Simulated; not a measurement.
## BH7C4N2O2F2 (P2_1/c) (144 atoms): geometry optimisation

How does BH7C4N2O2F2 (P2_1/c) (144 atoms) relax, and what do bonds, charges and levels look like afterwards?

Calculated with an electronic-structure code; Kohn-Sham DFT, PBE+D4, PAW (set soft_2), plane waves.

## (1) Set-up

The cell holds 144 atoms: 8 B, 56 H, 32 C, 16 N, 16 O and 16 F. Cell: a = 13.453 Å, b = 13.548 Å, c = 8.879 Å, α = 90.0°, β = 121.7°, γ = 90.0°. It derives from BH7C4N2O2F2 (P2_1/c), repeated 2×1×1. BH7C4N2O2F2, space group P2_1/c, structure from the Crystallography Open Database, 2 x 1 x 1 conventional cells; positions as listed.

Limits known from the start: Sampling is at Γ alone, for a cell whose shortest periodic width is 8 Å.

## (2) Single point at the start

A single point comes first, to see the forces before anything moves.

File input.yaml:

```yaml
crystal:
  lattice:
    - [13.4532, 0.0, 0.0]
    - [0.0, 13.5479, 0.0]
    - [-4.6659, 0.0, 7.55385]
  atoms:
    - { symbol: B, position: [0.08342, 0.8476, 0.21015] }
    - { symbol: B, position: [0.41658, 0.3476, 0.28985] }
    - { symbol: B, position: [0.41657, 0.1524, 0.78985] }
    - { symbol: B, position: [0.08343, 0.6524, 0.71015] }
    [... 134 atom lines left out ...]
    - { symbol: F, position: [0.97207, 0.14193, 0.69872] }
    - { symbol: F, position: [0.52793, 0.64193, 0.80128] }
    - { symbol: F, position: [0.64478, 0.75978, 0.25225] }
    - { symbol: F, position: [0.85522, 0.25978, 0.24775] }
    - { symbol: F, position: [0.85522, 0.24022, 0.74775] }
    - { symbol: F, position: [0.64478, 0.74022, 0.75225] }
kpoints:
  mp_grid: { grid: [1, 1, 1] }
hamiltonian:
  xc: pbe
  dispersion: d4
scf:
  occupations: { method: fixed }
output:
  forces: true
  stress: true
  populations: intrinsic
  dos:
    method: { smearing: { sigma: 0.08 } }
    de: 0.1
    projected: { site_lists: { B: [B], C: [C], F: [F], H: [H], "N": ["N"] } }
  eigenvalues: true
```

Launch:

```bash
dft run input.yaml --threads 4 --pin off --max-ram 8192MiB --backend cpu --events-out ev --progress --plain --runs-dir out
```

Run time: 44 s. Hardware: 4 threads of Arm Neoverse N1, shared host; peak memory 1.9 GiB; 2.8 min of CPU time.

The program notes that positions were snapped to a detected symmetry.

The run gave:

| Item | Value |
| --- | --- |
| free energy | -38329.7994 eV |
| free energy per atom | -266.1792 eV/atom |
| SCF cycles | 9 |
| pressure | 13.25 GPa |
| r.m.s. force component | 2.39 eV/Å |
| longest force | 7.061 eV/Å |
| Fermi energy | 0.4612 eV |
| gap (highest filled to lowest empty level) | 3.032 eV |

The r.m.s. force component of 2.4 eV/Å and the pressure of 13 GPa set the starting point.

Neighbours are counted within 1.34 Å (H-C), 1.85 Å (C-C), 1.62 Å (C-N), 1.68 Å (C-O), 1.72 Å (F-B), 1.55 Å (N-O), 1.83 Å (O-B).

Length of the force by element and coordination:

```tsv
element	coordination	atoms	mean length of the force (eV/Å)	spread	least	most
B	all	8	0.357	0	0.357	0.357
C	all	32	4.36	2.05	1.05	6.67
C	3	16	3.86	2.81	1.05	6.67
C	4	16	4.85	0.0463	4.81	4.9
F	all	16	0.773	0.0287	0.745	0.802
H	all	56	5.46	0.659	5.07	7.06
N	all	16	1.02	0.119	0.904	1.14
N	2	8	0.904	0	0.904	0.904
N	3	8	1.14	0	1.14	1.14
O	all	16	0.615	0.197	0.417	0.812
```

## (3) Relaxation

The atoms are relaxed in the fixed cell, aiming at the force tolerance of the input.

input.yaml, the sections that differ from step 2:

```yaml
output:
  forces: true
relax:
  f_tol: 0.05
  max_steps: 200
# crystal, kpoints, hamiltonian, scf: as in step 2
```

It took 3.1 min on 4 threads; peak memory 1.8 GiB; 12 min of CPU time.

Step by step:

```tsv
step	energy less that of the first step (eV)	largest force component (eV/Å)
1	0.0000	5.5713
2	-15.2688	1.3743
3	-16.5055	0.4527
4	-16.2122	0.7548
5	-16.5929	0.0798
6	-16.5993	0.1331
7	-16.6316	0.0726
8	-16.6360	0.0137
```

Relaxation step 4 was tried and not accepted.

The atoms that moved most (Å):

```tsv
atom	dx	dy	dz	length
H31	-0.116	-0.171	0.008	0.207
H103	-0.116	-0.171	0.008	0.207
H102	-0.116	0.171	0.008	0.207
H30	-0.116	0.171	0.008	0.207
H104	0.116	-0.171	-0.008	0.207
H101	0.116	0.171	-0.008	0.207
H32	0.116	-0.171	-0.008	0.207
H29	0.116	0.171	-0.008	0.207
```

The relaxation changed the energy by -116 meV/atom, and atoms moved by 0.11 Å r.m.s., 0.21 Å at most.

## (4) Local order after relaxation

Bonds before and after, by the cutoffs listed below:

```tsv
pair	bonds before	bonds after	mean before (Å)	mean after (Å)	spread before (Å)	spread after (Å)
H-C	56	56	0.976	1.093	0.011	0.003
C-C	8	8	1.469	1.453	0.000	0.000
C-N	32	32	1.379	1.385	0.088	0.075
C-O	8	8	1.294	1.305	0.000	0.000
F-B	16	16	1.375	1.391	0.008	0.008
N-O	8	8	1.382	1.361	0.000	0.000
O-B	16	16	1.483	1.496	0.022	0.010
```

Density 1.58 g/cm³, 9.561 Å³ an atom.

Pair distribution functions g(r), in bins of 0.2 Å:

```tsv
r (Å)	total	H-H	H-C	H-F	H-N	H-O	H-B
1.00	2.56	0.00	14.80	0.00	0.00	0.00	0.00
1.20	0.26	0.00	0.00	0.00	0.00	0.00	0.00
1.40	1.92	0.00	0.00	0.00	0.00	0.00	0.00
1.60	0.18	0.00	0.00	0.00	0.00	0.00	0.00
1.80	0.81	5.30	0.00	0.00	0.00	0.00	0.00
2.00	0.41	0.71	0.00	0.00	3.46	0.00	0.00
2.20	0.62	0.00	0.49	0.00	4.33	0.00	0.00
2.40	1.39	0.00	0.00	1.63	0.86	1.71	0.00
2.60	1.07	2.51	2.20	2.21	0.00	0.69	0.00
2.80	0.59	0.36	0.90	0.59	1.25	0.64	0.00
3.00	0.79	0.60	0.82	2.19	0.57	1.07	1.03
3.20	0.91	0.55	0.48	0.94	0.47	1.94	1.91
3.40	0.95	0.96	1.48	1.71	0.42	0.43	0.00
3.60	1.36	1.72	0.20	1.53	0.73	1.92	4.58
3.80	0.81	0.39	0.86	0.00	0.69	0.66	1.33
4.00	0.99	0.36	1.21	1.24	1.22	0.92	1.21
4.20	1.30	1.41	1.08	1.94	0.27	2.48	2.79
4.40	1.09	1.14	1.26	1.01	0.75	1.52	0.99
4.60	0.96	0.92	0.35	1.16	1.64	1.63	1.37
4.80	1.06	1.22	0.84	0.86	1.48	1.49	0.84
5.00	1.04	0.55	1.65	0.77	1.36	0.57	1.96
5.20	0.92	0.52	1.27	1.27	0.73	0.35	0.70
5.40	0.88	0.76	0.84	1.33	1.18	0.67	1.02
5.60	0.94	0.88	0.93	0.31	1.26	1.74	0.62
5.80	1.02	1.48	1.17	1.02	1.01	0.58	0.00
6.00	1.07	1.40	1.50	1.08	0.95	0.95	0.82
6.20	0.90	0.76	0.89	0.76	1.41	0.77	0.00
6.40	0.89	0.78	1.01	0.83	0.72	0.72	0.71
```

Bonds by pair of elements; cutoffs follow the first minimum of g(r), held within bounds set by covalent radii, and pairs that aren't listed don't count as bonded:

```tsv
pair A-B	cutoff (Å)	bonds	mean length (Å)	spread (Å)	shortest (Å)	B about A	A about B
H-C	1.34	56	1.09	0.003	1.09	1	1.75
C-C	1.85	8	1.45	0	1.45	0.5	0.5
C-N	1.79	32	1.39	0.075	1.30	1	2
C-O	1.73	8	1.30	0	1.30	0.25	0.5
F-B	1.72	16	1.39	0.008	1.38	1	2
N-O	1.55	8	1.36	0	1.36	0.5	0.5
O-B	1.83	16	1.50	0.01	1.49	1	2
```

How many atoms have how many bonded neighbours:

```tsv
element	mean	1	2	3	4
B	4	0	0	0	8
C	3.5	0	0	16	16
F	1	16	0	0	0
H	1	56	0	0	0
N	2.5	0	8	8	0
O	2	0	16	0	0
```

Bond angles (no mean is given where the spread exceeds 20°):

```tsv
angle	count	mean (°)	spread (°)
H-C-N	56	110	2.1
H-C-H	48	109	0.5
F-B-O	32	109	0.7
C-N-C	24	120	3.6
C-C-N	16	123	0.3
```

Bond length by coordination (bonds to H left out):

```tsv
element	coordination	atoms	mean bond length (Å)
C	3	16	1.37
C	4	16	1.46
N	2	8	1.33
N	3	8	1.41
```

Rings of the network by King's shortest-path rule, up to 12 atoms, one path for each pair of neighbours; H, halogens, alkali and alkaline-earth atoms are left out, and the last column divides by all other atoms, bonded or not:

```tsv
ring size (atoms)	rings	per network atom
6	8	0.111
```

By these cutoffs all B atoms have 4, 50 % of C atoms have 3 and as many 4, all F atoms have 1 and all H atoms have 1 bonded neighbour. The H-C-N angle averages 110° with a spread of 2°. All rings counted have 6 atoms.

## (5) Single point at the relaxed geometry

The electronic structure is read at the final geometry, in a run of its own.

File input.yaml:

```yaml
crystal:
  lattice:
    - [13.4532, 0.0, 0.0]
    - [0.0, 13.5479, 0.0]
    - [-4.6659, 0.0, 7.55385]
  atoms:
    - { symbol: B, position: [0.08929, 0.84856, 0.22016] }
    - { symbol: B, position: [0.41071, 0.34856, 0.27984] }
    - { symbol: B, position: [0.41071, 0.15144, 0.77984] }
    - { symbol: B, position: [0.08929, 0.65144, 0.72016] }
    [... 134 atom lines left out ...]
    - { symbol: F, position: [0.96486, 0.13919, 0.68491] }
    - { symbol: F, position: [0.53514, 0.63919, 0.81509] }
    - { symbol: F, position: [0.64991, 0.75902, 0.2601] }
    - { symbol: F, position: [0.85009, 0.25902, 0.2399] }
    - { symbol: F, position: [0.85009, 0.24098, 0.7399] }
    - { symbol: F, position: [0.64991, 0.74098, 0.7601] }
kpoints:
  mp_grid: { grid: [1, 1, 1] }
hamiltonian:
  xc: pbe
  dispersion: d4
scf:
  occupations: { method: fixed }
output:
  forces: true
  stress: true
  populations: true
  dos:
    method: { smearing: { sigma: 0.15 } }
    de: 0.1
    projected: { site_lists: { B: [B], C: [C], F: [F], H: [H], "N": ["N"] } }
  eigenvalues: true
  write_density: true
  write_potential: true
  volumetric_format: npy
  elf: true
```

Run time: 45 s. Hardware: 4 threads; peak memory 1.9 GiB.

The run gave:

```yaml
free_energy: -38346.4354 eV
free_energy_per_atom: -266.2947 eV/atom
scf_cycles: 9
pressure: 0.2799 GPa
r_m_s_force_component: 0.00554 eV/Å
longest_force: 0.01803 eV/Å
fermi_energy: 0.5177 eV
spacing_of_highest_filled_and_lowest_empty_level: 2.877 eV
spilling_of_the_projection: 0.0112
```

Löwdin charges by element and coordination (they lack the spilled electrons, 0.039 e an atom on average):

```tsv
element	coordination	atoms	mean charge (e)	spread	least	most
B	all	8	0.748	0	0.748	0.748
C	all	32	-0.0895	0.303	-0.342	0.401
C	3	16	0.162	0.239	-0.0777	0.401
C	4	16	-0.341	0.0018	-0.342	-0.339
F	all	16	-0.356	0.0059	-0.362	-0.351
H	all	56	0.219	0.0073	0.208	0.234
N	all	16	0.0326	0.0066	0.0259	0.0392
N	2	8	0.0259	0	0.0259	0.0259
N	3	8	0.0392	0	0.0392	0.0392
O	all	16	-0.289	0.0173	-0.306	-0.272
```

Density of states as counts of states in windows of 1 eV (from the Fermi level), total and the larger projections:

```tsv
from (eV)	to (eV)	total	C p	F p	N p	H s
-10	-9	13.9	2.3	1.1	0.5	1.4
-9	-8	15.8	4.3	0.7	2.2	0.7
-8	-7	18.4	7.0	0.3	2.8	3.1
-7	-6	38.4	10.1	9.7	5.1	3.6
-6	-5	41.5	10.6	11.6	7.9	3.9
-5	-4	42.6	12.9	7.7	5.3	5.5
-4	-3	74.4	21.5	22.9	4.4	11.6
-3	-2	59.1	7.8	31.4	3.6	3.2
-2	-1	11.1	2.8	1.0	1.5	0.5
-1	0	32.7	5.1	1.5	11.0	1.7
0	1	4.2	0.6	0.1	1.5	0.2
1	2	0.0	0.0	0.0	0.0	0.0
2	3	6.7	2.2	0.0	3.1	0.2
3	4	9.3	3.0	0.0	4.3	0.3
4	5	0.0	0.0	0.0	0.0	0.0
```

With fixed occupations the program's Fermi level is the highest filled level; weight inside the gap is the broadening of levels at its edges.

Between -24 and -10 eV lie 144 more states.

Not all projections were asked for or kept, so they needn't add up to the total.

The levels nearest the highest filled one (over half full), pooled over k-points and spins:

```tsv
level less the highest filled one (eV)	occupation
-0.211	2
-0.178	2
-0.150	2
-0.106	2
-0.0022	2
0	2
2.88	0
2.92	0
2.94	0
2.98	0
2.99	0
3.01	0
```

Mean Löwdin charges: B +0.75, C -0.09, F -0.36, H +0.22, N +0.03, O -0.29 e (they miss 1.1 % of the electrons, so they add up to more than the cell's charge).

## (6) Summary of results

```
energy change in the relaxation                  : -115.5 meV/atom
r.m.s. displacement                              : 0.114 Å
largest displacement                             : 0.207 Å
free energy per atom                             : -266.2947 eV/atom
density                                          : 1.582 g/cm³
pressure                                         : 0.2799 GPa
r.m.s. force component                           : 0.00554 eV/Å
gap (highest filled to lowest empty level) : 2.877 eV
wall time of the 3 DFT runs                      : 4.6 min
```

**Reading.** Relaxation lowers the energy by 116 meV/atom and moves atoms by 0.11 Å r.m.s.; the r.m.s. force component goes from 2.4 to 0.0055 eV/Å, the pressure goes from 13 to 0.28 GPa, and the gap from 3.03 to 2.88 eV. By the final cutoffs no bond was broken or made. From the first step to the last the energy fell by 16.636 eV, and the largest move was 0.21 Å (H31, with 7 other atoms within 2 % of it). The H-C bonds change most in mean length: from 0.976 Å (spread 0.011) to 1.093 Å (spread 0.003). By these cutoffs all B atoms have 4, 50 % of C atoms have 3 and as many 4, all F atoms have 1 and all H atoms have 1 bonded neighbour. Between filled and empty levels lie 2.88 eV at Γ alone; the mesh holds the band edges only if they fold onto it, so the gap at this level can be narrower or closed, while semilocal functionals tend to narrow gaps against experiment.

**Limits.** Forces of over 1 eV/Å at the start, largest on H, show that the listed positions lie far from a minimum at this level.

[Logs are printed without paths, hosts, clocks, repeated set-up lines and the standing remarks that a program may print on its own settings, such as how far it seeks lower states.]

[Hosts, paths, dates, database ids (printed as entryN), source tags and the programs' standing remarks are cut or masked in the printed files.]
